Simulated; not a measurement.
# SiO2 (P3_121): H_i (8-fold void), q = 0

Wanted: the geometry of H_i (8-fold void) at charge 0 in SiO2 (P3_121), and the states that it brings. We take a cell of 72 host atoms with 1 H put in.

Program: an electronic-structure code. Level of theory: plane-wave PAW DFT, r2SCAN; relaxation and single points of a defect supercell. Results are calculated unless marked as measured.

## (1) Set-up

The cell holds 73 atoms: 24 Si, 48 O and 1 H. Its edges and angles: a = 9.842 Å, b = 9.842 Å, c = 10.833 Å, α = 90.0°, β = 90.0°, γ = 120.0°. It derives from SiO2 (space group P3_121). Nearest the centre at fractional (1.000, 0.173, 0.083): H73 at 0.00 Å, O54 at 2.26 Å, O6 at 2.26 Å, O59 at 2.27 Å, O7 at 2.27 Å, O13 at 2.39 Å, O44 at 2.39 Å, Si1 at 2.47 Å.

Known beforehand: the electronic dielectric constant, (2.49, 2.49, 2.52), and the static one, (4.64, 4.64, 4.86), computed on the host (DFPT, PBEsol, on the r2SCAN cell), and a cell off the functional's own equilibrium shifts the ionic part.

The cell's shortest repeat is 9.8 Å.

The run is spin-polarised, with the moment locked to 1 μB.

## (2) Relaxation, r2SCAN

Random displacements of about 0.05 Å break the site symmetry at the start, so that the relaxation can reach a distorted minimum if there is one. Forces are taken at one point at (¼, ¼, ¼). The electron count is odd, so at least one spin is unpaired; this run locks the moment at 1 μB.

Contents of q0_M1.relax/input.yaml:

```yaml
crystal:
  lattice:
    - [9.84220413, 0.0, 0.0]
    - [-4.92110207, 8.52359881, 0.0]
    - [0.0, 0.0, 10.83306953]
  atoms:
    - { symbol: Si, position: [0.26551436, 0.26551436, 0.0] }
    - { symbol: Si, position: [0.0, 0.23448564, 0.33333333] }
    - { symbol: Si, position: [0.23448564, 0.0, 0.16666667] }
    - { symbol: O, position: [0.13451903, 0.2066065, 0.39229212] }
    - { symbol: O, position: [0.2933935, 0.42791253, 0.05895878] }
    - { symbol: O, position: [0.07208747, 0.36548097, 0.22562545] }
    - { symbol: O, position: [0.2066065, 0.13451903, 0.10770788] }
    - { symbol: O, position: [0.36548097, 0.07208747, 0.27437455] }
    - { symbol: O, position: [0.42791253, 0.2933935, 0.44104122] }
    - { symbol: Si, position: [0.26551436, 0.26551436, 0.5] }
    - { symbol: Si, position: [0.0, 0.23448564, 0.83333333] }
    - { symbol: Si, position: [0.23448564, 0.0, 0.66666667] }
    - { symbol: O, position: [0.13451903, 0.2066065, 0.89229212] }
    - { symbol: O, position: [0.2933935, 0.42791253, 0.55895878] }
    - { symbol: O, position: [0.07208747, 0.36548097, 0.72562545] }
    - { symbol: O, position: [0.2066065, 0.13451903, 0.60770788] }
    - { symbol: O, position: [0.36548097, 0.07208747, 0.77437455] }
    - { symbol: O, position: [0.42791253, 0.2933935, 0.94104122] }
    - { symbol: Si, position: [0.26551436, 0.76551436, 0.0] }
    - { symbol: Si, position: [0.0, 0.73448564, 0.33333333] }
    - { symbol: Si, position: [0.23448564, 0.5, 0.16666667] }
    - { symbol: O, position: [0.13451903, 0.7066065, 0.39229212] }
    - { symbol: O, position: [0.2933935, 0.92791253, 0.05895878] }
    - { symbol: O, position: [0.07208747, 0.86548097, 0.22562545] }
    - { symbol: O, position: [0.2066065, 0.63451903, 0.10770788] }
    - { symbol: O, position: [0.36548097, 0.57208747, 0.27437455] }
    - { symbol: O, position: [0.42791253, 0.7933935, 0.44104122] }
    - { symbol: Si, position: [0.26551436, 0.76551436, 0.5] }
    - { symbol: Si, position: [0.0, 0.73448564, 0.83333333] }
    - { symbol: Si, position: [0.23448564, 0.5, 0.66666667] }
    - { symbol: O, position: [0.13451903, 0.7066065, 0.89229212] }
    - { symbol: O, position: [0.2933935, 0.92791253, 0.55895878] }
    - { symbol: O, position: [0.07208747, 0.86548097, 0.72562545] }
    - { symbol: O, position: [0.2066065, 0.63451903, 0.60770788] }
    - { symbol: O, position: [0.36548097, 0.57208747, 0.77437455] }
    - { symbol: O, position: [0.42791253, 0.7933935, 0.94104122] }
    - { symbol: Si, position: [0.76551436, 0.26551436, 0.0] }
    - { symbol: Si, position: [0.5, 0.23448564, 0.33333333] }
    - { symbol: Si, position: [0.73448564, 0.0, 0.16666667] }
    - { symbol: O, position: [0.63451903, 0.2066065, 0.39229212] }
    - { symbol: O, position: [0.7933935, 0.42791253, 0.05895878] }
    - { symbol: O, position: [0.57208747, 0.36548097, 0.22562545] }
    - { symbol: O, position: [0.7066065, 0.13451903, 0.10770788] }
    - { symbol: O, position: [0.86548097, 0.07208747, 0.27437455] }
    - { symbol: O, position: [0.92791253, 0.2933935, 0.44104122] }
    - { symbol: Si, position: [0.76551436, 0.26551436, 0.5] }
    - { symbol: Si, position: [0.5, 0.23448564, 0.83333333] }
    - { symbol: Si, position: [0.73448564, 0.0, 0.66666667] }
    - { symbol: O, position: [0.63451903, 0.2066065, 0.89229212] }
    - { symbol: O, position: [0.7933935, 0.42791253, 0.55895878] }
    - { symbol: O, position: [0.57208747, 0.36548097, 0.72562545] }
    - { symbol: O, position: [0.7066065, 0.13451903, 0.60770788] }
    - { symbol: O, position: [0.86548097, 0.07208747, 0.77437455] }
    - { symbol: O, position: [0.92791253, 0.2933935, 0.94104122] }
    - { symbol: Si, position: [0.76551436, 0.76551436, 0.0] }
    - { symbol: Si, position: [0.5, 0.73448564, 0.33333333] }
    - { symbol: Si, position: [0.73448564, 0.5, 0.16666667] }
    - { symbol: O, position: [0.63451903, 0.7066065, 0.39229212] }
    - { symbol: O, position: [0.7933935, 0.92791253, 0.05895878] }
    - { symbol: O, position: [0.57208747, 0.86548097, 0.22562545] }
    - { symbol: O, position: [0.7066065, 0.63451903, 0.10770788] }
    - { symbol: O, position: [0.86548097, 0.57208747, 0.27437455] }
    - { symbol: O, position: [0.92791253, 0.7933935, 0.44104122] }
    - { symbol: Si, position: [0.76551436, 0.76551436, 0.5] }
    - { symbol: Si, position: [0.5, 0.73448564, 0.83333333] }
    - { symbol: Si, position: [0.73448564, 0.5, 0.66666667] }
    - { symbol: O, position: [0.63451903, 0.7066065, 0.89229212] }
    - { symbol: O, position: [0.7933935, 0.92791253, 0.55895878] }
    - { symbol: O, position: [0.57208747, 0.86548097, 0.72562545] }
    - { symbol: O, position: [0.7066065, 0.63451903, 0.60770788] }
    - { symbol: O, position: [0.86548097, 0.57208747, 0.77437455] }
    - { symbol: O, position: [0.92791253, 0.7933935, 0.94104122] }
    - { symbol: H, position: [1.0, 0.173454, 0.083333] }
  host:
    repeats: [2, 2, 2]
    atoms:
      - { symbol: Si, position: [0.53102872, 0.53102872, 0.0] }
      - { symbol: Si, position: [0.0, 0.46897128, 0.66666667] }
      # ... 7 more atoms of the perfect host
basis:
  ecutwfc: 500
  xc_grid: 2
hamiltonian:
  xc: r2scan
  pseudopotentials: { kind: paw, paw: { folder: soft_1 } }
kpoints:
  mp_grid: { grid: [1, 1, 1], shift: [0.25, 0.25, 0.25] }
magnetization:
  spin_polarized: true
  initial_magnetization: 1
  spin_locking: { lock_magnetization: hard }
scf:
  occupations: { method: fixed }
  max_iter: 100
output:
  forces: true
  charged_corrections:
    epsilon: [2.49, 2.49, 2.52]
    static_epsilon: [4.64, 4.64, 4.86]
    defect_position: [1.0, 0.173454, 0.083333]
relax:
  f_tol: 0.02
  max_steps: 80
  random_displacement: { amplitude: 0.05, seed: 4832 }
checkpoint:
  write: "../q0_M1.relax.run"
  compress: false
  write_wavefunctions: true
  write_every: 100000
```

Run with:

```console
$ dft run input.yaml --threads 4 --pin off --max-ram 15073MiB --backend cpu --events-out ev --progress --plain --runs-dir out
```

Numbers of over 12 decimals in the logs are rounded to 6 here.

Log:

```text
[... repeated set-up lines and file paths are left out, and long positions are rounded to six places ...]
Warning: This run holds its total moment fixed (magnetization.spin_locking.lock_magnetization: hard) and mixes its density by anderson or broyden (scf.mixing.algorithm, typed or taken by auto). [...]
Engine: dft, aarch64-unknown-linux-gnu
Pseudopotentials: kind: paw
Pseudopotential: Si, paw, valence charge 4, recommended cutoff 500 eV (meta_gga), soft_1/Si.paw
Pseudopotential: O, paw, valence charge 6, recommended cutoff 500 eV (meta_gga), soft_1/O.paw
Pseudopotential: H, paw, valence charge 1, recommended cutoff 500 eV (meta_gga), soft_1/H.paw
Functional definition: r2SCAN
  parameter k0 = 0.174
  parameter k1 = 0.065
  parameter a1 = 4.9479
  exchange = r2scan_x(k0 = k0, k1 = k1, a1 = a1)
  correlation = r2scan_c
Crystal: 73 atoms, lattice volume = 908.797 Å³
Basis set: ecut = 500 eV, 23025 PW (Γ), exchange–correlation on 144×144×160 points (8 copies of the dense FFT grid, shifted against one another)
Bands: 266, of which v1, the nominal top of the filled ones, is band 193 counted from 1 (192 counted from 0)
Symmetry: 1 space group operations
k-points: 1
Non-local potential: Si, projectors of the file, l = 0: 2, l = 1: 2, l = 2: 1
Non-local potential: O, projectors of the file, l = 0: 2, l = 1: 2, l = 2: 1
Non-local potential: H, projectors of the file, l = 0: 2, l = 1: 1
PAW form: soft (Blöchl's): semilocal exchange-correlation on the pseudo side does not see the compensation charge
PAW frozen core: Si, regenerated for the run's functional (the file was generated under x = pbe(κ = 0.804, μ = 0.219515), c = pbe(β = 0.066725))
PAW frozen core: O, regenerated for the run's functional (the file was generated under x = pbe(κ = 0.804, μ = 0.219515), c = pbe(β = 0.066725))
PAW one-centre angular grid: Si, 302 points (default); XC on 160 Gauss nodes
PAW one-centre angular grid: O, 302 points (default); XC on 160 Gauss nodes
PAW one-centre angular grid: H, 302 points (default); XC on 160 Gauss nodes
Starting moments: Σ|m| = 1 μB on 73 of 73 sites
Initial wavefunctions: pseudopotential atomic-orbital guess
Functional: x = r2scan, c = r2scan; τ floored in thin density (d = 2e-4 eV/Å³)
SCF iter   1: F=—  HF=-42760.862983 eV  |F-HF|=—  |Δ(HF+E_count)|=         —  Δρ=6.67e-2 (↑6.59e-2 ↓6.67e-2)  dr2=1.44e2  dr2_τ=4.17e0  dr2_m=4.37e-1  M=1.000 μB ∫|m|=1.050 μB  β_m=1.20  ethr=3.10e-3  ⟨swp⟩=5.0  Hψ=1740  notcnv=0  defer=140
preconditioner: auto → Resta (q_TF=auto, 2.364 Å⁻¹)  ε∞=2.9  [insulator: Δε(μ)=4.028 eV  Ē_g=15.248 eV  n_scr=212 (ndim 8)  ℏωp=20.9 eV  f_vac=0.004  ε∞_Penn≈2.9]
spin=Collinear: Resta preconditioning applied to the charge; magnetization (m = ρ↑ − ρ↓) channel mixes plain (no charge-response kernel on spin).
SCF iter   2: F=—  HF=-42733.783817 eV  |F-HF|=—  |Δ(HF+E_count)|=    2.71e1  Δρ=3.30e-2 (↑3.27e-2 ↓3.30e-2)  dr2=3.74e1  dr2_τ=4.28e-1  dr2_m=3.30e-3  M=1.000 μB ∫|m|=1.151 μB  β_m=1.20  ethr=3.10e-3  ⟨swp⟩=4.0  Hψ=952  notcnv=0  defer=142  κ⁻¹=1.0e0(r=1)
SCF iter   3: F=—  HF=-42730.995434 eV  |F-HF|=—  |Δ(HF+E_count)|=    2.79e0  Δρ=1.67e-2 (↑1.64e-2 ↓1.67e-2)  dr2=4.84e0  dr2_τ=1.48e-1  dr2_m=4.16e-3  M=1.000 μB ∫|m|=1.134 μB  β_m=1.20  ethr=3.10e-3  ⟨swp⟩=3.0  Hψ=927  notcnv=0  defer=141  κ⁻¹=5.1e-2(r=2)
SCF iter   4: F=—  HF=-42731.745326 eV  |F-HF|=—  |Δ(HF+E_count)|=   7.50e-1  Δρ=1.04e-2 (↑1.04e-2 ↓1.03e-2)  dr2=1.69e0  dr2_τ=5.60e-2  dr2_m=9.11e-4  M=1.000 μB ∫|m|=1.084 μB  β_m=1.20  ethr=1.26e-3  ⟨swp⟩=2.0  Hψ=475  notcnv=0  defer=142  κ⁻¹=7.8e-3(r=3)
SCF iter   5: F=—  HF=-42732.166735 eV  |F-HF|=—  |Δ(HF+E_count)|=   4.21e-1  Δρ=1.40e-3 (↑1.40e-3 ↓1.32e-3)  dr2=4.92e-2  dr2_τ=1.15e-3  dr2_m=1.11e-3  M=1.000 μB ∫|m|=1.085 μB  β_m=1.20  ethr=4.38e-4  ⟨swp⟩=4.0  Hψ=720  notcnv=0  defer=143  κ⁻¹=8.0e-4(r=4)
SCF iter   6: F=—  HF=-42732.190115 eV  |F-HF|=—  |Δ(HF+E_count)|=   2.34e-2  Δρ=9.35e-4 (↑9.12e-4 ↓9.35e-4)  dr2=1.98e-2  dr2_τ=5.10e-4  dr2_m=4.78e-5  M=1.000 μB ∫|m|=1.070 μB  β_m=1.20  ethr=1.28e-5  ⟨swp⟩=3.0  Hψ=699  notcnv=0  defer=143  κ⁻¹=6.7e-5(r=5)
SCF iter   7: F=—  HF=-42732.200995 eV  |F-HF|=—  |Δ(HF+E_count)|=   1.09e-2  Δρ=3.87e-4 (↑3.87e-4 ↓3.54e-4)  dr2=2.80e-3  dr2_τ=6.86e-5  dr2_m=9.76e-5  M=1.000 μB ∫|m|=1.070 μB  β_m=1.20  ethr=5.13e-6  ⟨swp⟩=3.0  Hψ=737  notcnv=0  defer=143  κ⁻¹=2.7e-5(r=6)
SCF iter   8: F=—  HF=-42732.204500 eV  |F-HF|=—  |Δ(HF+E_count)|=   3.51e-3  Δρ=1.42e-4 (↑1.37e-4 ↓1.42e-4)  dr2=4.76e-4  dr2_τ=8.09e-6  dr2_m=1.72e-6  M=1.000 μB ∫|m|=1.067 μB  β_m=1.20  ethr=7.27e-7  ⟨swp⟩=2.0  Hψ=662  notcnv=0  defer=143  κ⁻¹=3.7e-6(r=7)
SCF iter   9: F=—  HF=-42732.204799 eV  |F-HF|=—  |Δ(HF+E_count)|=   2.99e-4  Δρ=6.70e-5 (↑6.70e-5 ↓6.16e-5)  dr2=1.04e-4  dr2_τ=1.94e-6  dr2_m=1.05e-6  M=1.000 μB ∫|m|=1.068 μB  β_m=1.20  ethr=1.24e-7  ⟨swp⟩=2.0  Hψ=685  notcnv=0  defer=143  κ⁻¹=7.6e-7(r=8)
SCF iter  10: F=—  HF=-42732.204869 eV  |F-HF|=—  |Δ(HF+E_count)|=   6.98e-5  Δρ=2.93e-5 (↑2.81e-5 ↓2.93e-5)  dr2=1.82e-5  dr2_τ=5.24e-7  dr2_m=1.72e-7  M=1.000 μB ∫|m|=1.067 μB  β_m=1.20  ethr=2.71e-8  ⟨swp⟩=2.0  Hψ=664  notcnv=0  defer=143  κ⁻¹=5.6e-7(r=8)
SCF iter  11: F=-42732.204890 eV  HF=-42732.204886 eV  |F-HF|=4.41e-6  |Δ(HF+E_count)|=   1.71e-5  Δρ=1.21e-5 (↑1.21e-5 ↓1.18e-5)  dr2=3.12e-6  dr2_τ=9.13e-8  dr2_m=2.47e-8  M=1.000 μB ∫|m|=1.067 μB  ethr=2.60e-9  ⟨swp⟩=4.0  Hψ=1598  notcnv=0
SCF 1 converged in 11 iterations: F = -42732.204890 eV  dr2 = 3.12e-6
  greatest PAW one-centre occupation: 0.875 electrons in one spin orbital (limit 2), on the O atom at site 6 (counted from 0), in its partial waves of l = 0
relax step   1: F+E_penalty+E_count = -42732.20489002 eV  Δ(F+E_penalty+E_count) = +0.000e0 eV  max|allowed force component| = 4.707e0 eV/Å  Δτ_max = 0.0000 Å  (11 SCF iters, dr2 threshold 1.00e-5 eV, accepted)
[... the SCF cycles and remarks between the steps are left out from here to the last step ...]
relax step   2: F+E_penalty+E_count = -42734.32387562 eV  Δ(F+E_penalty+E_count) = -2.119e0 eV  max|allowed force component| = 2.882e0 eV/Å  Δτ_max = 0.1318 Å  (7 SCF iters, dr2 threshold 1.00e-4 eV, accepted)
relax step   3: F+E_penalty+E_count = -42735.53873356 eV  Δ(F+E_penalty+E_count) = -1.215e0 eV  max|allowed force component| = 6.788e-1 eV/Å  Δτ_max = 0.1517 Å  (9 SCF iters, dr2 threshold 1.00e-4 eV, accepted)
relax step   4: F+E_penalty+E_count = -42735.71137427 eV  Δ(F+E_penalty+E_count) = -1.726e-1 eV  max|allowed force component| = 1.490e-1 eV/Å  Δτ_max = 0.0816 Å  (7 SCF iters, dr2 threshold 2.88e-5 eV, accepted)
relax step   5: F+E_penalty+E_count = -42735.71769910 eV  Δ(F+E_penalty+E_count) = -6.325e-3 eV  max|allowed force component| = 3.243e-2 eV/Å  Δτ_max = 0.0193 Å  (7 SCF iters, dr2 threshold 1.39e-6 eV, accepted)
SCF iter   1: F=—  HF=-42735.714316 eV  |F-HF|=—  |Δ(HF+E_count)|=         —  Δρ=4.16e-4 (↑4.16e-4 ↓4.08e-4)  dr2=3.80e-3  dr2_τ=1.25e-2  dr2_m=1.35e-4  M=1.000 μB ∫|m|=1.066 μB  β_m=1.20  ethr=1.04e-5  ⟨swp⟩=5.5  Hψ=1059  notcnv=0  defer=143
SCF iter   2: F=—  HF=-42735.717713 eV  |F-HF|=—  |Δ(HF+E_count)|=   3.40e-3  Δρ=3.09e-4 (↑3.09e-4 ↓3.07e-4)  dr2=2.46e-3  dr2_τ=2.38e-5  dr2_m=1.03e-6  M=1.000 μB ∫|m|=1.065 μB  β_m=1.20  ethr=9.86e-7  ⟨swp⟩=3.0  Hψ=930  notcnv=0  defer=143  κ⁻¹=1.0e0(r=1)
SCF iter   3: F=—  HF=-42735.717390 eV  |F-HF|=—  |Δ(HF+E_count)|=   3.23e-4  Δρ=1.51e-4 (↑1.49e-4 ↓1.51e-4)  dr2=5.40e-4  dr2_τ=1.01e-5  dr2_m=1.30e-6  M=1.000 μB ∫|m|=1.065 μB  β_m=1.20  ethr=6.40e-7  ⟨swp⟩=2.0  Hψ=639  notcnv=0  defer=143  κ⁻¹=5.6e-2(r=2)
SCF iter   4: F=—  HF=-42735.717428 eV  |F-HF|=—  |Δ(HF+E_count)|=   3.72e-5  Δρ=5.32e-5 (↑5.29e-5 ↓5.32e-5)  dr2=3.75e-5  dr2_τ=9.58e-7  dr2_m=1.75e-7  M=1.000 μB ∫|m|=1.065 μB  β_m=1.20  ethr=1.40e-7  ⟨swp⟩=2.0  Hψ=739  notcnv=0  defer=139  κ⁻¹=8.4e-4(r=3)
SCF iter   5: F=—  HF=-42735.718196 eV  |F-HF|=—  |Δ(HF+E_count)|=   7.68e-4  Δρ=2.99e-5 (↑2.99e-5 ↓2.93e-5)  dr2=1.24e-5  dr2_τ=3.25e-7  dr2_m=1.07e-7  M=1.000 μB ∫|m|=1.065 μB  β_m=1.20  ethr=9.75e-9  ⟨swp⟩=1.5  Hψ=524  notcnv=0  defer=136  κ⁻¹=5.0e-4(r=4)
SCF iter   6: F=—  HF=-42735.718208 eV  |F-HF|=—  |Δ(HF+E_count)|=   1.20e-5  Δρ=5.25e-6 (↑5.25e-6 ↓4.95e-6)  dr2=5.27e-7  dr2_τ=1.49e-8  dr2_m=1.35e-8  M=1.000 μB ∫|m|=1.065 μB  β_m=1.20  ethr=3.23e-9  ⟨swp⟩=2.5  Hψ=724  notcnv=0  defer=135  κ⁻¹=3.4e-5(r=5)
SCF iter   7: F=—  HF=-42735.718208 eV  |F-HF|=—  |Δ(HF+E_count)|=   7.73e-7  Δρ=3.25e-6 (↑3.17e-6 ↓3.25e-6)  dr2=2.14e-7  dr2_τ=6.69e-9  dr2_m=1.33e-9  M=1.000 μB ∫|m|=1.065 μB  β_m=1.20  ethr=2.60e-11  ⟨swp⟩=4.0  Hψ=1587  notcnv=0  κ⁻¹=8.8e-6(r=6)
SCF iter   8: F=-42735.718209 eV  HF=-42735.718209 eV  |F-HF|=7.97e-8  |Δ(HF+E_count)|=   3.15e-7  Δρ=1.73e-6 (↑1.70e-6 ↓1.73e-6)  dr2=6.50e-8  dr2_τ=1.65e-9  dr2_m=1.79e-10  M=1.000 μB ∫|m|=1.065 μB  ethr=2.60e-11  ⟨swp⟩=3.0  Hψ=1277  notcnv=0
SCF 6 converged in 8 iterations: F = -42735.718209 eV  dr2 = 6.50e-8
relax step   6: F+E_penalty+E_count = -42735.71820883 eV  Δ(F+E_penalty+E_count) = -5.097e-4 eV  max|allowed force component| = 9.588e-3 eV/Å  Δτ_max = 0.0102 Å  (8 SCF iters, accepted)
NSCF: frozen V_eff on 1 k-points
the band table was solved once a step of the walk had ended and its energy, with any forces and stress, was formed, with the checks that follow a solve (2881 applications of the Hamiltonian). They found nothing against the state; [...]
iter 1 solved again at ethr=1.69e-11 eV; its pass at ethr=3.10e-3 eV (dr2=6.52e-8 eV) is discarded
SCF iter   1: F=—  HF=-42735.718209 eV  |F-HF|=—  |Δ(HF+E_count)|=         —  Δρ=1.73e-6 (↑1.70e-6 ↓1.73e-6)  dr2=6.51e-8  dr2_τ=1.66e-9  dr2_m=1.78e-10  M=1.000 μB ∫|m|=1.065 μB  β_m=1.20  ethr=1.69e-11  ⟨swp⟩=1.0  Hψ=1476  notcnv=0
SCF iter   2: F=-42735.718209 eV  HF=-42735.718209 eV  |F-HF|=4.78e-8  |Δ(HF+E_count)|=   3.78e-8  Δρ=1.25e-6 (↑1.25e-6 ↓1.25e-6)  dr2=3.89e-8  dr2_τ=8.09e-10  dr2_m=5.39e-12  M=1.000 μB ∫|m|=1.065 μB  ethr=1.69e-11  ⟨swp⟩=2.5  Hψ=973  notcnv=0
SCF 7 converged in 2 iterations: F = -42735.718209 eV  dr2 = 3.89e-8
NSCF: frozen V_eff on 1 k-points
the band table was solved once a step of the walk had ended and its energy, with any forces and stress, was formed, with the checks that follow a solve (1880 applications of the Hamiltonian). They found nothing against the state; [...]
SCF converged after 2 iterations
Stability not checked: this state was not tested for a lower state beside it, because the mixer in use, unlike msr1, does not test its closes by its own steps (another_mixer; see scf.mixing.algorithm and scf.lower_state_search)
Magnetization: 1.0000 μB (193.0000 up, 192.0000 down)
Absolute magnetization: 1.0647 μB (∫|ρ↑−ρ↓|, with the PAW one-centre terms)
Spin contamination: 0.0020 ħ² per cell (⟨S²⟩ above its minimum at these occupations)
Per-site moments (μB) at R_I (Å): [(-0.000698253, 0.664711), (-0.000177051, 0.665449), (0.000488, 0.663628), [... 70 left out ...]
Free energy (F): -42735.718209 eV
Harris-Foulkes:  -42735.718209 eV  (|F-HF|=4.78e-8)
Internal energy: -42735.718209 eV  (E = F + TS)
E sigma→0 (E₀):  -42735.718209 eV
Fermi energy:    3.482645 (↑ 3.482645, ↓ 1.990721) eV
--- Per-component energies (eV) ---
  E_band       = -1936.094396
  E_kinetic    = 9417.356299
  E_local      = -23419.198231  (includes V_loc(G=0)·N_el)
  E_nonlocal   = 2992.186131
  E_hartree    = 8596.439560
  E_xc         = -4731.332613
  E_vxc        = -6236.653313  (∫ρ·V_xc dr)
  E_paw        = -20405.959017  (= ΣΔE_a)
  E_vpaw       = -2272.440318  (= ΣTr[D̂ρ^β])
  E_aug_tail   = 0.013603  (compensation charges beyond the density's cutoff)
  E_vtau       = 389.761905  (kinetic-family band-sum trace: ∫τ·v_τ [+ j·A + Jᵃ·Aᵃ] dr)
  E_ewald      = -15181.856371
  E_core_change = -3.367568  (= ΣΔE_core)
  E_smearing   = -0.000000  (= −TS)
  E_closure    = -0.000000  (closes the sum)
  Σ components = -42735.718209   (vs F -42735.718209, Δ=0.00e0)
--- Forces (eV/Å), atoms counted from 1 ---
  atom   1  Si     0.00258790     0.00048020    -0.00266455
  atom   2  Si     0.00262892     0.00162845     0.00408503
  [... 2 atoms left out ...]
  atom   5  O      0.00020385     0.00025027     0.00020104
  atom   6  O     -0.00200592     0.00017608    -0.00011965
  atom   7  O     -0.00154825     0.00167926    -0.00159494
  [... 5 atoms left out ...]
  atom  13  O      0.00001633     0.00035625     0.00317994
  [... 25 atoms left out ...]
  atom  39  Si    -0.00003622    -0.00102735     0.00250386
  [... 4 atoms left out ...]
  atom  44  O     -0.00061865     0.00107479    -0.00358778
  [... 9 atoms left out ...]
  atom  54  O     -0.00093929     0.00190590    -0.00146655
  [... 4 atoms left out ...]
  atom  59  O      0.00047838    -0.00057576     0.00048837
  [... 13 atoms left out ...]
  atom  73  H      0.00225122    -0.00522711    -0.00037938
  max |Σ_I F_I| component: 1.79e-3 eV/Å
--- Band table (eV) ---
  k-point 0 ↑: bands = ["-18.1693", "-18.0151", "-18.0083", "-17.9604", [... 258 left out ...] "15.0209", "15.0566", "15.0832", "15.1364"]
  k-point 0 ↓: bands = ["-18.1639", "-18.0078", "-18.0053", "-17.9545", [... 258 left out ...] "15.0502", "15.0875", "15.1044", "15.1473"]
--- Relaxed structure (6 steps of the walk, 6 accepted, 0 SCFs on fresh bases) ---
  F+E_penalty+E_count = -42735.71820883 eV   max|allowed force component| = 9.588e-3 eV/Å
  atoms:
    - { symbol: Si, position: [0.267566, 0.268059, -0.000637] }
    - { symbol: Si, position: [-0.001503, 0.233825, 0.335197] }
    [... 2 atoms left out ...]
    - { symbol: O, position: [0.291539, 0.427099, 0.061981] }
    - { symbol: O, position: [0.071435, 0.369939, 0.231289] }
    - { symbol: O, position: [0.215783, 0.135575, 0.105217] }
    [... 5 atoms left out ...]
    - { symbol: O, position: [0.138124, 0.210568, 0.889893] }
    [... 25 atoms left out ...]
    - { symbol: Si, position: [0.732414, 0.000438, 0.166389] }
    [... 4 atoms left out ...]
    - { symbol: O, position: [0.861693, 0.072379, 0.275961] }
    [... 9 atoms left out ...]
    - { symbol: O, position: [0.928527, 0.298583, 0.934404] }
    [... 4 atoms left out ...]
    - { symbol: O, position: [0.784373, 0.919917, 0.060533] }
    [... 13 atoms left out ...]
    - { symbol: H, position: [1.000062, 0.168577, 0.082931] }
```

Elapsed: 4.7 min, on 4 threads of Arm Neoverse V1, shared host; peak memory 3.6 GiB; 19 min of CPU time.

(Part 1 of 2 ends here.)

[Logs are printed without paths, hosts, clocks, repeated set-up lines and the standing remarks that a program may print on its own settings, such as how far it seeks lower states.]

[Hosts, paths, dates, database ids (printed as entryN), source tags and the programs' standing remarks are cut or masked in the printed files.]

[A defect's name tells the site on which it was built; relaxed atoms can leave that site.]

[For some hosts the program warned that the k-mesh of the response run may be too coarse for force constants and the static dielectric constant; such warnings are not shown here.]
